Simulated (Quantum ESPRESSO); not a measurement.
# LiF (Fm-3m): phonons against volume, part 3 of 8

Wanted: mode Grüneisen parameters of LiF and a free-energy fit over volumes.

Measurements to reproduce:
- volume expansion coefficient 99.6 1e-6/K and heat capacity C_P per formula unit 42 J/mol/K near room temperature (given in “High-Throughput Prediction of Finite-Temperature Properties using the Quasi-Harmonic Approximation”, 2016, arXiv:1603.06924)
- volume expansion coefficient 106.5 1e-6/K near room temperature (given in “Descriptors for thermal expansion in solids”, 2017, arXiv:1701.03966)

Quantum ESPRESSO 7.5; DFT LDA, scalar-relativistic, plane waves, GBRV ultrasoft pseudopotentials.

So far. Step 2 (A first coarse run): The start is under -6.2 GPa at this level and looks like an insulator or semiconductor on this mesh. Step 3 (Finding the static equilibrium): After the last step pw.x solved the final cell once more on a basis chosen for it, which moves the energy without moving the atoms.

**4. Self-consistent run**

A tight ground state at this cell gives the energy of this member; its pressure is the stress at this cutoff, which can carry an offset from the finite basis.

scf.in

```
&CONTROL
  calculation = 'scf'
  prefix      = 'x'
  outdir      = './tmp'
  pseudo_dir  = './pseudo'
  tprnfor     = .true.
  tstress     = .true.
/
&SYSTEM
  ibrav       = 0
  nat         = 2
  ntyp        = 2
  ecutwfc     = 45.0
  ecutrho     = 270.0
  occupations = 'fixed'
  nbnd        = 7
/
&ELECTRONS
  conv_thr         = 1.0d-12
  mixing_beta      = 0.7
  electron_maxstep = 100
/
ATOMIC_SPECIES
 Li      6.9400  Li.upf
 F      18.9984  F.upf
CELL_PARAMETERS angstrom
     0.000000000    1.955965703    1.955965703
     1.955965703    0.000000000    1.955965703
     1.955965703    1.955965703    0.000000000
ATOMIC_POSITIONS crystal
 Li     0.000000000   0.000000000   0.000000000
 F      0.500000000   0.500000000   0.500000000
K_POINTS automatic
 10 10 10 0 0 0
```

Command:

```console
$ OMP_NUM_THREADS=1 mpirun -n 8 pw.x -nk 8 -in scf.in > scf.out
```

Output:

```text
[banner, memory and clock lines left out]
Program PWSCF v.7.5

     Message from routine setup:
     using ibrav=0 with symmetry is DISCOURAGED, use correct ibrav instead

     G-vector sticks info

     bravais-lattice index     =            0
     lattice parameter (alat)  =       5.2273  a.u.
     unit-cell volume          =     100.9974 (a.u.)^3
     number of atoms/cell      =            2
     number of atomic types    =            2
     number of electrons       =        10.00
     number of Kohn-Sham states=            7
     kinetic-energy cutoff     =      45.0000  Ry
     charge density cutoff     =     270.0000  Ry
     scf convergence threshold =      1.0E-12
     mixing beta               =       0.7000
     number of iterations used =            8  plain     mixing
     Exchange-correlation=  SLA  PZ   NOGX NOGC
                           (   1   1   0   0   0   0   0)

     celldm(1)=   5.227272  celldm(2)=   0.000000  celldm(3)=   0.000000
     celldm(4)=   0.000000  celldm(5)=   0.000000  celldm(6)=   0.000000

     crystal axes: (cart. coord. in units of alat)
               a(1) = (   0.000000   0.707107   0.707107 )
               a(2) = (   0.707107   0.000000   0.707107 )
               a(3) = (   0.707107   0.707107   0.000000 )

     reciprocal axes: (cart. coord. in units 2 pi/alat)
               b(1) = ( -0.707107  0.707107  0.707107 )
               b(2) = (  0.707107 -0.707107  0.707107 )
               b(3) = (  0.707107  0.707107 -0.707107 )

     PseudoPot. # 1 for Li read from file:
     ./pseudo/Li.upf
     Pseudo is Ultrasoft, Zval =  3.0
     Using radial grid of  751 points,  5 beta functions with:
                l(1) =   0
                l(2) =   0
                l(3) =   0
                l(4) =   1
                l(5) =   1
     Q(r) pseudized with 10 coefficients,  rinner =    1.150   1.150   1.150

     PseudoPot. # 2 for F  read from file:
     ./pseudo/F.upf
     Pseudo is Ultrasoft, Zval =  7.0
     Using radial grid of  799 points,  4 beta functions with:
                l(1) =   0
                l(2) =   0
                l(3) =   1
                l(4) =   1
     Q(r) pseudized with  8 coefficients,  rinner =    0.950   0.950   0.950

     atomic species   valence    mass     pseudopotential
     Li                3.00     6.94000     Li( 1.00)
     F                 7.00    18.99840     F ( 1.00)

     48 Sym. Ops., with inversion, found

   Cartesian axes

     site n.     atom                  positions (alat units)
         1        Li     tau(   1) = (   0.0000000   0.0000000   0.0000000  )
         2        F      tau(   2) = (   0.7071068   0.7071068   0.7071068  )

     number of k points=    47
                       cart. coord. in units 2pi/alat
        k(    1) = (   0.0000000   0.0000000   0.0000000), wk =   0.0020000
        k(    2) = (   0.0707107   0.0707107  -0.0707107), wk =   0.0160000
        k(    3) = (   0.1414214   0.1414214  -0.1414214), wk =   0.0160000
        k(    4) = (   0.2121320   0.2121320  -0.2121320), wk =   0.0160000
        k(    5) = (   0.2828427   0.2828427  -0.2828427), wk =   0.0160000
        k(    6) = (  -0.3535534  -0.3535534   0.3535534), wk =   0.0080000
        k(    7) = (   0.1414214  -0.0000000   0.0000000), wk =   0.0120000
        k(    8) = (   0.2121320   0.0707107  -0.0707107), wk =   0.0480000
        k(    9) = (   0.2828427   0.1414214  -0.1414214), wk =   0.0480000
        k(   10) = (   0.3535534   0.2121320  -0.2121320), wk =   0.0480000
        k(   11) = (  -0.2828427  -0.4242641   0.4242641), wk =   0.0480000
        k(   12) = (  -0.2121320  -0.3535534   0.3535534), wk =   0.0480000
        k(   13) = (  -0.1414214  -0.2828427   0.2828427), wk =   0.0480000
        k(   14) = (  -0.0707107  -0.2121320   0.2121320), wk =   0.0480000
        k(   15) = (   0.0000000  -0.1414214   0.1414214), wk =   0.0240000
        k(   16) = (   0.2828427  -0.0000000   0.0000000), wk =   0.0120000
[...]
k(   40) = (   0.0000000  -0.2828427   0.4242641), wk =   0.0480000
        k(   41) = (  -0.1414214  -0.5656854   0.7071068), wk =   0.0480000
        k(   42) = (  -0.0707107  -0.4949747   0.6363961), wk =   0.0960000
        k(   43) = (   0.0000000  -0.4242641   0.5656854), wk =   0.0480000
        k(   44) = (  -0.7071068   0.1414214   0.0000000), wk =   0.0240000
        k(   45) = (  -0.1414214  -0.4242641   0.7071068), wk =   0.0480000
        k(   46) = (  -0.0707107  -0.3535534   0.6363961), wk =   0.0480000
        k(   47) = (  -0.7071068   0.2828427   0.0000000), wk =   0.0240000

     Dense  grid:     7631 G-vectors     FFT dimensions: (  27,  27,  27)

     Smooth grid:     4111 G-vectors     FFT dimensions: (  24,  24,  24)

     Initial potential from superposition of free atoms

     starting charge       9.5492, renormalised to      10.0000
     Starting wfcs are    9 randomized atomic wfcs

     per-process dynamical memory:    11.2 Mb

     Self-consistent Calculation

     iteration #  1     ecut=    45.00 Ry     beta= 0.70
     Davidson diagonalization with overlap
     ethr =  1.00E-02,  avg # of iterations =  3.3

     Threshold (ethr) on eigenvalues was too large:
     Diagonalizing with lowered threshold

     Davidson diagonalization with overlap
     ethr =  3.23E-04,  avg # of iterations =  1.8

     total energy              =     -63.13338352 Ry
     estimated scf accuracy    <       0.03414524 Ry

     iteration #  2     ecut=    45.00 Ry     beta= 0.70
     Davidson diagonalization with overlap
     ethr =  3.41E-04,  avg # of iterations =  2.0

     total energy              =     -63.13692956 Ry
     estimated scf accuracy    <       0.01098500 Ry

     iteration #  3     ecut=    45.00 Ry     beta= 0.70
     Davidson diagonalization with overlap
     ethr =  1.10E-04,  avg # of iterations =  2.0

     total energy              =     -63.13995336 Ry
     estimated scf accuracy    <       0.00106989 Ry

     iteration #  4     ecut=    45.00 Ry     beta= 0.70
     Davidson diagonalization with overlap
     ethr =  1.07E-05,  avg # of iterations =  2.8

     total energy              =     -63.14013879 Ry
     estimated scf accuracy    <       0.00000477 Ry

     iteration #  5     ecut=    45.00 Ry     beta= 0.70
     Davidson diagonalization with overlap
     ethr =  4.77E-08,  avg # of iterations =  3.6

     total energy              =     -63.14014403 Ry
     estimated scf accuracy    <       0.00000148 Ry

     iteration #  6     ecut=    45.00 Ry     beta= 0.70
     Davidson diagonalization with overlap
     ethr =  1.48E-08,  avg # of iterations =  2.0

     total energy              =     -63.14014431 Ry
     estimated scf accuracy    <          2.9E-09 Ry

     iteration #  7     ecut=    45.00 Ry     beta= 0.70
     Davidson diagonalization with overlap
     ethr =  2.94E-11,  avg # of iterations =  3.9

     total energy              =     -63.14014431 Ry
     estimated scf accuracy    <          9.5E-10 Ry

     iteration #  8     ecut=    45.00 Ry     beta= 0.70
     Davidson diagonalization with overlap
     ethr =  9.47E-12,  avg # of iterations =  1.4

     total energy              =     -63.14014431 Ry
     estimated scf accuracy    <          4.9E-11 Ry

     iteration #  9     ecut=    45.00 Ry     beta= 0.70
     Davidson diagonalization with overlap
     ethr =  4.90E-13,  avg # of iterations =  2.1

     total energy              =     -63.14014431 Ry
     estimated scf accuracy    <          1.2E-12 Ry

     iteration # 10     ecut=    45.00 Ry     beta= 0.70
     Davidson diagonalization with overlap
     ethr =  1.00E-13,  avg # of iterations =  1.3

     End of self-consistent calculation

          k = 0.0000 0.0000 0.0000 (   531 PWs)   bands (ev):

   -38.3486 -18.6387   1.1956   1.1956   1.1956  10.8372  25.7969

          k = 0.0707 0.0707-0.0707 (   531 PWs)   bands (ev):

   -38.3391 -18.5946   0.8735   1.1690   1.1690  11.1183  22.8713

          k = 0.1414 0.1414-0.1414 (   522 PWs)   bands (ev):

   -38.3140 -18.4754   0.0977   1.1008   1.1008  11.7068  20.3515

          k = 0.2121 0.2121-0.2121 (   522 PWs)   bands (ev):

   -38.2829 -18.3203  -0.7678   1.0198   1.0198  12.0979  18.9839

          k = 0.2828 0.2828-0.2828 (   516 PWs)   bands (ev):

   -38.2578 -18.1877  -1.4176   0.9567   0.9567  12.1012  18.6300

          k =-0.3536-0.3536 0.3536 (   502 PWs)   bands (ev):

   -38.2481 -18.1352  -1.6571   0.9332   0.9332  12.0320  18.6343

          k = 0.1414-0.0000 0.0000 (   532 PWs)   bands (ev):

   -38.3360 -18.5784   0.9108   1.0788   1.0788  11.2400  23.8125

          k = 0.2121 0.0707-0.0707 (   518 PWs)   bands (ev):

   -38.3162 -18.4802   0.3066   0.9594   1.0277  11.8042  20.9208

          k = 0.2828 0.1414-0.1414 (   517 PWs)   bands (ev):

   -38.2874 -18.3311  -0.5227   0.8583   0.9220  12.3736  19.0876

          k = 0.3536 0.2121-0.2121 (   513 PWs)   bands (ev):

   -38.2605 -18.1847  -1.2299   0.7728   0.8131  12.5652  18.3419

          k =-0.2828-0.4243 0.4243 (   518 PWs)   bands (ev):

   -38.2458 -18.1020  -1.5930   0.6403   0.8392  12.5087  18.1962

          k =-0.2121-0.3536 0.3536 (   517 PWs)   bands (ev):

   -38.2489 -18.1213  -1.5054   0.5766   0.9258  12.5118  18.1614

          k =-0.1414-0.2828 0.2828 (   514 PWs)   bands (ev):

   -38.2687 -18.2333  -0.9959   0.6083   1.0415  12.5000  18.3656

          k =-0.0707-0.2121 0.2121 (   523 PWs)   bands (ev):

   -38.2975 -18.3879  -0.2286   0.7347   1.1440  12.1495  19.3700

          k = 0.0000-0.1414 0.1414 (   527 PWs)   bands (ev):

   -38.3244 -18.5239   0.5013   0.9461   1.1936  11.5335  21.2844

          k = 0.2828-0.0000 0.0000 (   524 PWs)   bands (ev):

   -38.3035 -18.4011   0.1080   0.7779   0.7779  12.3735  21.1125

          k = 0.3536 0.0707-0.0707 (   522 PWs)   bands (ev):

[...]
k = 0.4243 0.1414-0.1414 (   517 PWs)   bands (ev):

[...]
k =-0.2121-0.4950 0.4950 (   520 PWs)   bands (ev):

[...]
k =-0.1414-0.4243 0.4243 (   522 PWs)   bands (ev):

[...]
k =-0.0707-0.3536 0.3536 (   513 PWs)   bands (ev):

[...]
k = 0.0000-0.2828 0.2828 (   515 PWs)   bands (ev):

[...]
k = 0.4243 0.0000-0.0000 (   508 PWs)   bands (ev):

[...]
k = 0.4950 0.0707-0.0707 (   513 PWs)   bands (ev):

[...]
k =-0.1414-0.5657 0.5657 (   515 PWs)   bands (ev):

[...]
k =-0.0707-0.4950 0.4950 (   515 PWs)   bands (ev):

[...]
k =-0.0000-0.4243 0.4243 (   520 PWs)   bands (ev):

[...]
k = 0.5657-0.0000 0.0000 (   508 PWs)   bands (ev):

[...]
k =-0.0707-0.6364 0.6364 (   504 PWs)   bands (ev):

[...]
k = 0.0000-0.5657 0.5657 (   510 PWs)   bands (ev):

[...]
k =-0.7071 0.0000 0.0000 (   524 PWs)   bands (ev):

[...]
k = 0.2828 0.1414 0.0000 (   522 PWs)   bands (ev):

[...]
k = 0.3536 0.2121-0.0707 (   518 PWs)   bands (ev):

[...]
k =-0.2828-0.4243 0.5657 (   517 PWs)   bands (ev):

[...]
k =-0.2121-0.3536 0.4950 (   516 PWs)   bands (ev):

[...]
k = 0.4243 0.1414-0.0000 (   517 PWs)   bands (ev):

[...]
k =-0.2121-0.4950 0.6364 (   516 PWs)   bands (ev):

[...]
k =-0.1414-0.4243 0.5657 (   510 PWs)   bands (ev):

[...]
k =-0.0707-0.3536 0.4950 (   512 PWs)   bands (ev):

[...]
k = 0.0000-0.2828 0.4243 (   518 PWs)   bands (ev):

   -38.2479 -18.0653  -1.0263  -0.3424   0.7792  13.9027  17.2594

          k =-0.1414-0.5657 0.7071 (   512 PWs)   bands (ev):

   -38.2328 -17.8874  -1.8046  -0.1199   0.2384  15.5502  17.4676

          k =-0.0707-0.4950 0.6364 (   508 PWs)   bands (ev):

   -38.2247 -17.8323  -1.7947  -0.5155   0.2659  15.9877  16.8469

          k = 0.0000-0.4243 0.5657 (   515 PWs)   bands (ev):

   -38.2250 -17.8584  -1.4288  -0.8962   0.4104  15.6174  16.5337

          k =-0.7071 0.1414 0.0000 (   500 PWs)   bands (ev):

   -38.2228 -17.7871  -2.1309  -0.2390   0.1171  16.4464  17.2030

          k =-0.1414-0.4243 0.7071 (   507 PWs)   bands (ev):

   -38.2287 -17.8874  -1.4198  -0.7361   0.4136  15.4280  16.8260

          k =-0.0707-0.3536 0.6364 (   512 PWs)   bands (ev):

   -38.2240 -17.8469  -1.3000  -1.0702   0.3680  15.8290  16.6799

          k =-0.7071 0.2828 0.0000 (   512 PWs)   bands (ev):

   -38.2216 -17.8109  -1.6000  -0.8819   0.2702  16.4797  16.6907

     highest occupied, lowest unoccupied level (ev):     1.1956   10.8372

!    total energy              =     -63.14014431 Ry
     estimated scf accuracy    <          3.1E-13 Ry

     The total energy is the sum of the following terms:
     one-electron contribution =     -24.97225958 Ry
     hartree contribution      =      16.54569543 Ry
     xc contribution           =     -12.55035150 Ry
     ewald contribution        =     -42.16322867 Ry

     convergence has been achieved in  10 iterations

     Forces acting on atoms (cartesian axes, Ry/au):

     atom    1 type  1   force =     0.00000000    0.00000000   -0.00000000
     atom    2 type  2   force =    -0.00000000   -0.00000000    0.00000000

     Total force =     0.000000     Total SCF correction =     0.000000

     Computing stress (Cartesian axis) and pressure

          total   stress  (Ry/bohr**3)                   (kbar)     P=       -0.09
  -0.00000061  -0.00000000  -0.00000000           -0.09       -0.00       -0.00
  -0.00000000  -0.00000061  -0.00000000           -0.00       -0.09       -0.00
  -0.00000000  -0.00000000  -0.00000061           -0.00       -0.00       -0.09

     XML data file, charge density, pseudopotentials, collected wavefunctions
```

The job ended after 1.3 s (8 MPI ranks of Arm Neoverse V2, shared host; 9.3 s of CPU time).

On a basis chosen for the relaxed cell the pressure is -0.009 GPa, small enough for phonons.

(Continued in part 4 of 8.)

[Logs are printed without paths, hosts, clocks, repeated set-up lines and the standing remarks that a program may print on its own settings, such as how far it seeks lower states.]

[Hosts, paths, dates, database ids (printed as entryN), source tags and the programs' standing remarks are cut or masked in the printed files.]

[A step with changed settings may run another functional than the one named; its input shows which.]

[Of the runs on displaced cells, only some may be shown.]
